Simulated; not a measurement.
# The gap of SnS2 (P6_3mc): a ladder of methods and an error budget, part 2 of 3

The study climbs from cheap functionals to G0W0 on SnS2 (P6_3mc) and then asks what each convergence step is worth.

Density functionals, hybrids, G0W0, plane waves, PAW. Known limits of the many-body steps: not at the basis limit; no spin-orbit coupling.

So far. Step 4 (HSE06): The gap stands +1.03 eV against LDA, and the valence top moves to (0.000, 0.167, 0.000). Step 5 (PBE0): The gap stands +1.72 eV against LDA, and the valence top moves to (0.000, 0.167, 0.000).

In doubt: masses and optical values from hybrid runs of this build are listed as unsure (step 10), which bears on the screening that GW takes from such a start.

## (6) Dielectric tensor

The response to a uniform field gives ε∞, a yardstick for the screening that GW builds on its mesh.

This step: dielectric response by perturbation theory, LDA, plane waves, PAW; PAW set soft_1.

File input.yaml:

```yaml
crystal:
  lattice:
    - [3.6758468805, 0.0, 0.0]
    - [-1.8379234402, 3.1833767789, 0.0]
    - [0.0, 0.0, 12.33894862]
  atoms:
    - { symbol: Sn, position: [0.33333333, 0.66666667, 0.62501007] }
    - { symbol: Sn, position: [0.66666667, 0.33333333, 0.12501007] }
    - { symbol: S, position: [0.66666667, 0.33333333, 0.74340412] }
    - { symbol: S, position: [0.33333333, 0.66666667, 0.24340412] }
    - { symbol: S, position: [0.0, 0.0, 0.00658781] }
    - { symbol: S, position: [0.0, 0.0, 0.50658781] }
kpoints:
  mp_grid: { grid: [6, 6, 2] }
hamiltonian:
  xc: lda
  pseudopotentials: { kind: paw, paw: { folder: soft_1 }, xc_functional: pbe }
scf:
  occupations: { method: fixed }
dielectric: {}
```

On the command line:

```sh
$ dft run input.yaml --threads 4 --pin off --max-ram 138240MiB --backend cuda --events-out ev --progress --plain --runs-dir out --devices 1 --max-vram 26GiB
```

Numbers of over 12 decimals in the logs are rounded to 6 here.

The log of the run:

```text
GPUs: using 1 of 1 available (devices: 1).
[...]
GPU FFT provider: cuFFT
GPU libraries: cuBLAS 13.8.2, cuFFT 12.4.0, cuSOLVER 12.3.4
Crystal: 6 atoms, lattice volume = 144.386 Å³
Basis set: ecut = 420 eV, 2837 PW (Γ), exchange–correlation on 50×50×180 points (8 copies of the dense FFT grid, shifted against one another)
Bands: 32, of which v1, the nominal top of the filled ones, is band 26 counted from 1 (25 counted from 0)
Symmetry: 12 space group operations
k-points: 26 of 72 (irreducible under 2 space group operations, time reversal used)
[...]
GPU buffer pool allocated for 56250 grid points (all kernels)
[...]
SCF iter   1: F=—  HF=-15240.136561 eV  |F-HF|=—  |Δ(HF+E_count)|=         —  Δρ=2.89e-2  dr2=1.66e0  ethr=3.10e-3  ⟨swp⟩=5.0  Hψ=3481  notcnv=0  defer=104
[...]
SCF iter  11: F=-15239.621467 eV  HF=-15239.621467 eV  |F-HF|=1.82e-11  |Δ(HF+E_count)|=  5.57e-10  Δρ=1.68e-7  dr2=5.45e-11  ethr=1.00e-12  ⟨swp⟩=10.7  Hψ=4187  notcnv=0
SCF 1 converged in 11 iterations: F = -15239.621467 eV  dr2 = 5.45e-11
[...]
the response reads at least the filled bands of the reference SCF and the lowest empty band at each k-point, and that SCF's band table does not vouch for those bands. The notice of the band table in this run's record says why
[...]
SCF converged after 11 iterations
Free energy (F): -15239.621467 eV
[...]
Internal energy: -15239.621467 eV  (E = F + TS)
E sigma→0 (E₀):  -15239.621467 eV
Fermi energy:    5.398163 eV
[...]
--- Band table (eV; the first three rows and the last of 26) ---
  k-point 0: bands = [... 22 lower, 5.1897, 5.2649, 5.2649, 5.3484, 7.1626, 8.1825, 8.9065, 8.9878, ... 2 higher]
  k-point 1: bands = [... 22 lower, 5.2300, 5.2300, 5.2300, 5.2300, 7.7708, 7.7708, 8.9464, 8.9464, ... 2 higher]
  k-point 2: bands = [... 22 lower, 4.3551, 5.2677, 5.3497, 5.3928, 8.1045, 8.2239, 9.7028, 10.0125, ... 2 higher]
  k-point 25: bands = [... 22 lower, 4.4219, 4.4219, 5.0894, 5.0894, 7.7112, 7.7112, 10.8693, 10.8693, ... 2 higher]
--- Dielectric response (ions clamped): 3 representative field directions + reference, inside a basis on a mesh of 576 k-points (Σ response iterations 18) ---
  ε∞ (high-frequency dielectric tensor):
        8.399098     0.000000     0.000000
        0.000000     8.399098    -0.000000
        0.000000    -0.000000     5.177203
  Born effective charges Z* (e; rows j = field, columns β = displacement):
    site 0:
         4.90061    0.00000    0.00000
         0.00000    4.90061    0.00000
        -0.00000    0.00000    1.50791
    site 1:
         4.90061    0.00000    0.00000
         0.00000    4.90061   -0.00000
[...]
site 2:
[...]
site 3:
[...]
site 4:
[...]
-0.00000    0.00000   -0.76648
    site 5:
        -2.44054   -0.00000    0.00000
        -0.00000   -2.44054   -0.00000
        -0.00000   -0.00000   -0.76648
  Z* charge neutrality: 1.431e-2 e pre-enforcement
  solved inside a basis spanned on kpoints, on 12×12×4 k-points, its susceptibility summed on 18×18×6: ε∞ is read to err by 4.6e-2, Z* by 2.4e-2 e (field_mesh: kpoints solves on kpoints); Z* is corrected for what the basis lacks
```

It took 43 s on 1 × NVIDIA H100 80GB HBM3 (shared by 3 runs) with 4 threads of AMD EPYC 7R13 (Zen 3), shared host; peak memory 2.5 GiB; 66 s of CPU time.

Numbers from this step:

* stated error of ε∞: 0.046

One over ε∞ averages 0.14, under the quarter of exact exchange in PBE0, which by this rule of thumb may open the gap too far.

High-frequency dielectric tensor:

```
8.40 0.00 0.00
0.00 8.40 0.00
0.00 0.00 5.18
```

## (7) G0W0, 6×6×2 mesh, 175 empty bands, screening to 66 eV, PAW set soft_1 files

G0W0 replaces the xc potential by the self-energy, built once from these orbitals. Only a window of levels is corrected, while the sums run over the empty bands that the input names. This step takes PAW set soft_1 files.

This step: G0W0 on LDA, plane waves, PAW; PAW set soft_1.

input.yaml: that of step 6 with these lines changed.

```diff
@@ -19,2 +19,7 @@
   occupations: { method: fixed }
-dielectric: {}
+gw:
+  n_empty_bands: 175
+  ecut_chi: 66
+  qp_bands: [v2, c2]
+  qp_kpoints: band_edges
+  screening: { model: contour_deformation }
```

The log of the run:

```text
GPUs: using 1 of 1 available (devices: 1).
[...]
GPU FFT provider: cuFFT
GPU libraries: cuBLAS 13.8.2, cuFFT 12.4.0, cuSOLVER 12.3.4
Crystal: 6 atoms, lattice volume = 144.386 Å³
Basis set: ecut = 420 eV, 2837 PW (Γ)
Bands: 32, of which v1, the nominal top of the filled ones, is band 26 counted from 1 (25 counted from 0)
Symmetry: 12 space group operations
[...]
k-points: 14 of 72
[...]
1    28      7.7707   -12.1779    -3.1878   -16.2544  0.7720     8.6722     8.6594  root
[...]
12    25      4.6840   -17.5584     2.5262   -14.8396  0.7216     4.4904     4.4915  root
    12    26      5.0821   -18.1017     2.4182   -15.5176  0.7294     4.9156     4.9162  root
    12    27      8.0030   -11.3323    -3.4941   -15.7305  0.7528     8.9279     8.9070  root
    12    28      8.0030   -11.3323    -3.4941   -15.7305  0.7528     8.9279     8.9070  root
[key lines of the parts left out:]
SCF converged after 9 iterations
Free energy (F): -15239.621466 eV
Fermi energy:    5.398143 eV
```

Run time: 18 s. Hardware: 1 × NVIDIA H100 80GB HBM3 (shared by 3 runs) with 4 threads; peak memory 1.3 GiB; 17 s of CPU time.

Numbers from this step:

```
bands summed                                 : 201
RPA ε∞ on this mesh (eigenvalues)            : 5.091, 8.691, 8.691
plane waves in the screening matrix          : 191
G0W0 gap on the mesh                         : 2.101 eV
k of the valence top                         : 0, 0.1667, 0
k of the conduction bottom                   : 0, -0.5, 0
starting gap on the mesh                     : 1.229 eV
least direct G0W0 gap on the computed points : 2.337 eV
```

The gap on the mesh goes from 1.23 eV to 2.10 eV, a correction of +0.87 eV. Between the two edge states, bare exchange in place of the xc potential would open the gap by 6.00 eV, and correlation takes back 5.13 eV.

## (8) G0W0, 6×6×2 mesh, 497 empty bands, screening to 132 eV, PAW set soft_1 files

Bands and screening cutoff are moved together, since each hides the error of the other.

input.yaml: that of step 7 with these lines changed.

```diff
@@ -20,4 +20,4 @@
 gw:
-  n_empty_bands: 175
-  ecut_chi: 66
+  n_empty_bands: 497
+  ecut_chi: 132
   qp_bands: [v2, c2]
```

The log of the run:

```text
GPUs: using 1 of 1 available (devices: 1).
[...]
GPU FFT provider: cuFFT
GPU libraries: cuBLAS 13.8.2, cuFFT 12.4.0, cuSOLVER 12.3.4
Crystal: 6 atoms, lattice volume = 144.386 Å³
Basis set: ecut = 420 eV, 2837 PW (Γ)
Bands: 32, of which v1, the nominal top of the filled ones, is band 26 counted from 1 (25 counted from 0)
Symmetry: 12 space group operations
[...]
k-points: 14 of 72
[...]
1    28      7.7707   -12.1779    -3.5600   -16.2544  0.7674     8.2911     8.2872  root
[...]
12    25      4.6840   -17.5584     2.2237   -14.8396  0.7170     4.1804     4.1890  root
    12    26      5.0821   -18.1017     2.0867   -15.5176  0.7243     4.5784     4.5848  root
    12    27      8.0030   -11.3323    -3.8466   -15.7305  0.7482     8.5610     8.5545  root
    12    28      8.0030   -11.3323    -3.8466   -15.7305  0.7482     8.5610     8.5545  root
[key lines of the parts left out:]
SCF converged after 9 iterations
Free energy (F): -15239.621466 eV
Fermi energy:    5.398143 eV
```

Elapsed: 30 s, on 1 × NVIDIA H100 80GB HBM3 (shared by 3 runs) with 4 threads; peak memory 2 GiB; 47 s of CPU time.

This step gave:

```yaml
bands_summed: 523
rpa_eps_infinity_on_this_mesh_eigenvalues: 5.082, 8.589, 8.589
plane_waves_in_the_screening_matrix: 497
g0w0_gap_on_the_mesh: 2.150 eV
k_of_the_valence_top: 0, 0.1667, 0
k_of_the_conduction_bottom: 0, -0.5, 0
starting_gap_on_the_mesh: 1.229 eV
least_direct_g0w0_gap_on_the_computed_points: 2.373 eV
```

Against the run with 6×6×2 mesh, 175 empty bands, screening to 66 eV, PAW set soft_1 files, the gap moves by +0.05 eV.

## (9) G0W0, 6×6×2 mesh, 1069 empty bands, screening to 220 eV, PAW set soft_1 files

input.yaml: that of step 8 with these lines changed.

```diff
@@ -20,4 +20,4 @@
 gw:
-  n_empty_bands: 497
-  ecut_chi: 132
+  n_empty_bands: 1069
+  ecut_chi: 220.0
   qp_bands: [v2, c2]
```

The log of the run:

```text
GPUs: using 1 of 1 available (devices: 1).
[...]
GPU FFT provider: cuFFT
GPU libraries: cuBLAS 13.8.2, cuFFT 12.4.0, cuSOLVER 12.3.4
Crystal: 6 atoms, lattice volume = 144.386 Å³
Basis set: ecut = 420 eV, 2837 PW (Γ)
Bands: 32, of which v1, the nominal top of the filled ones, is band 26 counted from 1 (25 counted from 0)
Symmetry: 12 space group operations
[...]
k-points: 14 of 72
[...]
GPU buffer pool allocated for 56250 grid points (all kernels)
[...]
SCF iter   1: F=—  HF=-15240.136771 eV  |F-HF|=—  |Δ(HF+E_count)|=         —  Δρ=2.89e-2  dr2=1.66e0  ethr=3.10e-3  ⟨swp⟩=4.9  Hψ=1873  notcnv=0  defer=56
[...]
SCF iter   9: F=-15239.621466 eV  HF=-15239.621466 eV  |F-HF|=3.34e-8  |Δ(HF+E_count)|=   1.59e-7  Δρ=3.93e-6  dr2=4.69e-8  ethr=1.92e-10  ⟨swp⟩=11.2  Hψ=2191  notcnv=0
SCF 1 converged in 9 iterations: F = -15239.621466 eV  dr2 = 4.69e-8
[...]
G₀W₀ screening: q 1/14
[... further progress lines ...]
SCF converged after 9 iterations
Free energy (F): -15239.621466 eV
[...]
Internal energy: -15239.621466 eV  (E = F + TS)
E sigma→0 (E₀):  -15239.621466 eV
Fermi energy:    5.398143 eV
[...]
--- Band table (eV; the first three rows and the last of 14) ---
  k-point 0: bands = [... 22 lower, 5.1897, 5.2648, 5.2648, 5.3483, 7.1626, 8.1824, 8.9065, 8.9878, ... 2 higher]
  k-point 1: bands = [... 22 lower, 5.2300, 5.2300, 5.2300, 5.2300, 7.7707, 7.7707, 8.9464, 8.9464, ... 2 higher]
  k-point 2: bands = [... 22 lower, 4.3551, 5.2677, 5.3497, 5.3927, 8.1044, 8.2239, 9.7028, 10.0124, ... 2 higher]
  k-point 13: bands = [... 22 lower, 4.7233, 4.7233, 4.7249, 4.7249, 7.9310, 7.9310, 11.4106, 11.4106, ... 2 higher]
[...]
0    25      5.2648   -18.2745     1.5729   -16.1260  0.7300     4.6816     4.6893  root
     0    26      5.3483   -18.2726     1.9719   -15.6237  0.7272     4.6607     4.6715  root
     0    27      7.1626   -11.5570    -3.6556   -15.5629  0.7775     7.5141     7.5129  root
     0    28      8.1824   -12.1808    -3.9982   -16.5601  0.7604     8.5663     8.5635  root
     1    25      5.2300   -18.2511     1.5917   -16.0839  0.7293     4.6466     4.6545  root
     1    26      5.2300   -18.2511     1.5917   -16.0839  0.7293     4.6466     4.6545  root
     1    27      7.7707   -12.1779    -3.7386   -16.2544  0.7664     8.1102     8.1086  root
     1    28      7.7707   -12.1779    -3.7386   -16.2544  0.7664     8.1102     8.1086  root
     2    25      5.3497   -18.2640     1.9576   -15.6337  0.7271     4.6664     4.6772  root
     2    26      5.3927   -18.2525     1.5577   -16.1063  0.7315     4.7969     4.8043  root
     2    27      8.1044   -11.9396    -3.9573   -16.2718  0.7537     8.4819     8.4793  root
     2    28      8.2239   -11.7501    -4.0353   -16.1721  0.7521     8.6136     8.6106  root
     3    25      5.3320   -18.1955     1.5888   -16.0180  0.7306     4.7357     4.7434  root
     3    26      5.3320   -18.1955     1.5888   -16.0180  0.7306     4.7357     4.7434  root
     3    27      8.1775   -11.8521    -3.9986   -16.2315  0.7525     8.5612     8.5583  root
     3    28      8.1775   -11.8521    -3.9986   -16.2315  0.7525     8.5612     8.5583  root
     4    25      5.2281   -18.1560     1.9700   -15.5200  0.7258     4.5508     4.5621  root
     4    26      5.2777   -18.2234     1.6320   -15.9918  0.7297     4.6700     4.6782  root
     4    27      7.1590   -10.6602    -3.6911   -14.7191  0.7662     7.5285     7.5268  root
     4    28      7.4311   -10.6788    -3.8318   -14.8873  0.7634     7.8100     7.8078  root
     5    25      5.1860   -18.1260     1.6764   -15.8504  0.7282     4.5781     4.5867  root
     5    26      5.1860   -18.1260     1.6764   -15.8504  0.7282     4.5781     4.5867  root
     5    27      7.3149   -10.7594    -3.7609   -14.8904  0.7639     7.6870     7.6850  root
     5    28      7.3149   -10.7594    -3.7609   -14.8904  0.7639     7.6870     7.6850  root
[...]
11    25      5.0894   -17.9793     1.9389   -15.3937  0.7242     4.4314     4.4427  root
    11    26      5.0894   -17.9793     1.9389   -15.3937  0.7242     4.4314     4.4427  root
    11    27      7.7112   -11.3641    -3.8455   -15.5748  0.7533     8.0787     8.0764  root
    11    28      7.7112   -11.3641    -3.8455   -15.5748  0.7533     8.0787     8.0764  root
    12    25      4.6840   -17.5584     2.0888   -14.8396  0.7162     4.0398     4.0541  root
    12    26      5.0821   -18.1017     1.9380   -15.5176  0.7234     4.4248     4.4361  root
    12    27      8.0030   -11.3323    -4.0137   -15.7305  0.7473     8.3904     8.3875  root
    12    28      8.0030   -11.3323    -4.0137   -15.7305  0.7473     8.3904     8.3875  root
```

The job ended after 76 s (1 × NVIDIA H100 80GB HBM3 (shared by 3 runs) with 4 threads; peak memory 4.2 GiB; 2.5 min of CPU time).

This step gave:

- bands summed: 1095
- RPA ε∞ on this mesh (eigenvalues): 5.082, 8.583, 8.583
- plane waves in the screening matrix: 1091
- q-points in the mesh: 72
- G0W0 gap on the mesh: 2.169 eV
- k of the valence top: 0, 0.1667, 0
- k of the conduction bottom: 0, -0.5, 0
- starting gap on the mesh: 1.229 eV
- Z at the valence top: 0.7315
- Z at the conduction bottom: 0.7700
- least direct G0W0 gap on the computed points: 2.386 eV

Against the run with 6×6×2 mesh, 497 empty bands, screening to 132 eV, PAW set soft_1 files, the gap moves by +0.019 eV.

Limits: finite bands, cutoff and mesh; no spin-orbit coupling. v1 is the top filled band, c1 the lowest empty one. The levels before and after the correction (eV, zero at the valence-band top of each column):

|  | conduction bottom | valence top |
| --- | --- | --- |
| Kohn-Sham | 1.23 | 0.00 |
| G0W0 | 2.17 | 0.00 |

|  | level | occupation | energy (eV) |
| --- | --- | --- | --- |
| Kohn-Sham | (0 0.167 0) v2 | 2 | -0.048 |
| Kohn-Sham | (0 0.167 0) v1 | 2 | -0.005 |
| Kohn-Sham | (0 0.167 0) c1 | 0 | 2.706 |
| Kohn-Sham | (0 0.167 0) c2 | 0 | 2.826 |
| Kohn-Sham | (0 -0.5 0) v2 | 2 | -0.290 |
| Kohn-Sham | (0 -0.5 0) v1 | 2 | -0.207 |
| Kohn-Sham | (0 -0.5 0) c1 | 0 | 1.229 |
| Kohn-Sham | (0 -0.5 0) c2 | 0 | 1.532 |
| G0W0 | (0 0.167 0) v2 | 2 | -0.127 |
| G0W0 | (0 0.167 0) v1 | 2 | 0.000 |
| G0W0 | (0 0.167 0) c1 | 0 | 3.675 |
| G0W0 | (0 0.167 0) c2 | 0 | 3.806 |
| G0W0 | (0 -0.5 0) v2 | 2 | -0.358 |
| G0W0 | (0 -0.5 0) v1 | 2 | -0.217 |
| G0W0 | (0 -0.5 0) c1 | 0 | 2.169 |
| G0W0 | (0 -0.5 0) c2 | 0 | 2.488 |

How the two edges are built up, in eV (the quasiparticle level is the starting level plus Σx plus Σc less Vxc):

| run | edge | start | Σx | Σc | Vxc | Z | QP |
| --- | --- | --- | --- | --- | --- | --- | --- |
| 201 bands | valence top | 5.39 | -18.25 | 2.07 | -16.11 | 0.74 | 5.32 |
| 201 bands | conduction bottom | 6.63 | -10.41 | -3.06 | -14.26 | 0.77 | 7.42 |
| 523 bands | valence top | 5.39 | -18.25 | 1.72 | -16.11 | 0.73 | 4.96 |
| 523 bands | conduction bottom | 6.63 | -10.41 | -3.37 | -14.26 | 0.77 | 7.12 |
| 1095 bands | valence top | 5.39 | -18.25 | 1.56 | -16.11 | 0.73 | 4.80 |
| 1095 bands | conduction bottom | 6.63 | -10.41 | -3.51 | -14.26 | 0.77 | 6.97 |

## (10) G0W0@HSE06, 6×6×2 mesh, 497 empty bands, screening to 132 eV, PAW set soft_1 files

One-shot GW remembers its start. Another functional's orbitals and levels show by how much. Bands and cutoff differ from the step before, so it is read against an earlier run that matches them.

This step: G0W0 on HSE06, plane waves, PAW; PAW set soft_1.

input.yaml: that of step 9 with these lines changed.

```diff
@@ -15,4 +15,4 @@
 hamiltonian:
-  xc: lda
-  pseudopotentials: { kind: paw, paw: { folder: soft_1 }, xc_functional: pbe }
+  xc: hse06
+  pseudopotentials: { kind: paw, paw: { folder: soft_1 } }
 scf:
@@ -20,4 +20,4 @@
 gw:
-  n_empty_bands: 1069
-  ecut_chi: 220.0
+  n_empty_bands: 497
+  ecut_chi: 132
   qp_bands: [v2, c2]
```

The log of the run:

```text
GPUs: using 1 of 1 available (devices: 1).
[...]
GPU FFT provider: cuFFT
GPU libraries: cuBLAS 13.8.2, cuFFT 12.4.0, cuSOLVER 12.3.4
Crystal: 6 atoms, lattice volume = 144.386 Å³
Basis set: ecut = 420 eV, 2837 PW (Γ)
Bands: 32, of which v1, the nominal top of the filled ones, is band 26 counted from 1 (25 counted from 0)
Symmetry: 12 space group operations
[...]
k-points: 14 of 72
[...]
1    27      8.5047   -11.6347    -3.5889   -15.3888  0.8041     8.6701     8.6698  root
     1    28      8.5047   -11.6347    -3.5889   -15.3888  0.8041     8.6701     8.6698  root
[...]
12    25      4.2431   -17.7386     2.0479   -15.4168  0.7619     3.9681     3.9693  root
    12    26      4.6380   -18.1940     1.9409   -15.9908  0.7657     4.3747     4.3757  root
    12    27      8.7226   -10.9271    -3.6896   -14.8477  0.7896     8.9542     8.9536  root
    12    28      8.7226   -10.9271    -3.6896   -14.8477  0.7896     8.9542     8.9536  root
[key lines of the parts left out:]
Free energy (F): -15669.509097 eV
Fermi energy:    5.024672 eV
```

It took 65 s on 1 × NVIDIA H100 80GB HBM3 (shared by 3 runs) with 4 threads; peak memory 2.2 GiB; 86 s of CPU time.

Numbers from this step:

- bands summed: 523
- RPA ε∞ on this mesh (eigenvalues): 3.763, 6.064, 6.064
- plane waves in the screening matrix: 497
- G0W0 gap on the mesh: 2.658 eV
- k of the valence top: 0, 0.1667, 0
- k of the conduction bottom: 0, -0.5, 0
- starting gap on the mesh: 2.244 eV
- least direct G0W0 gap on the computed points: 2.891 eV

Against the run with 6×6×2 mesh, 497 empty bands, screening to 132 eV, PAW set soft_1 files on LDA, the gap moves by +0.51 eV, while the start moved by +1.01 eV.

(Part 2 of 3 ends here.)

[Paths, hosts, dates, memory and timing lines, banners, echoed tables and standing remarks are left out of the program output.]

[Logs are printed without paths, hosts, clocks, repeated set-up lines and the standing remarks that a program may print on its own settings, such as how far it seeks lower states.]

[Runs of the session that timed out or met a known fault of the program may be left out.]

[Cells called generated may have been cut or substituted from an entry of the Crystallography Open Database or the Materials Project.]

[Hosts, paths, dates, database ids (printed as entryN), source tags and the programs' standing remarks are cut or masked in the printed files.]
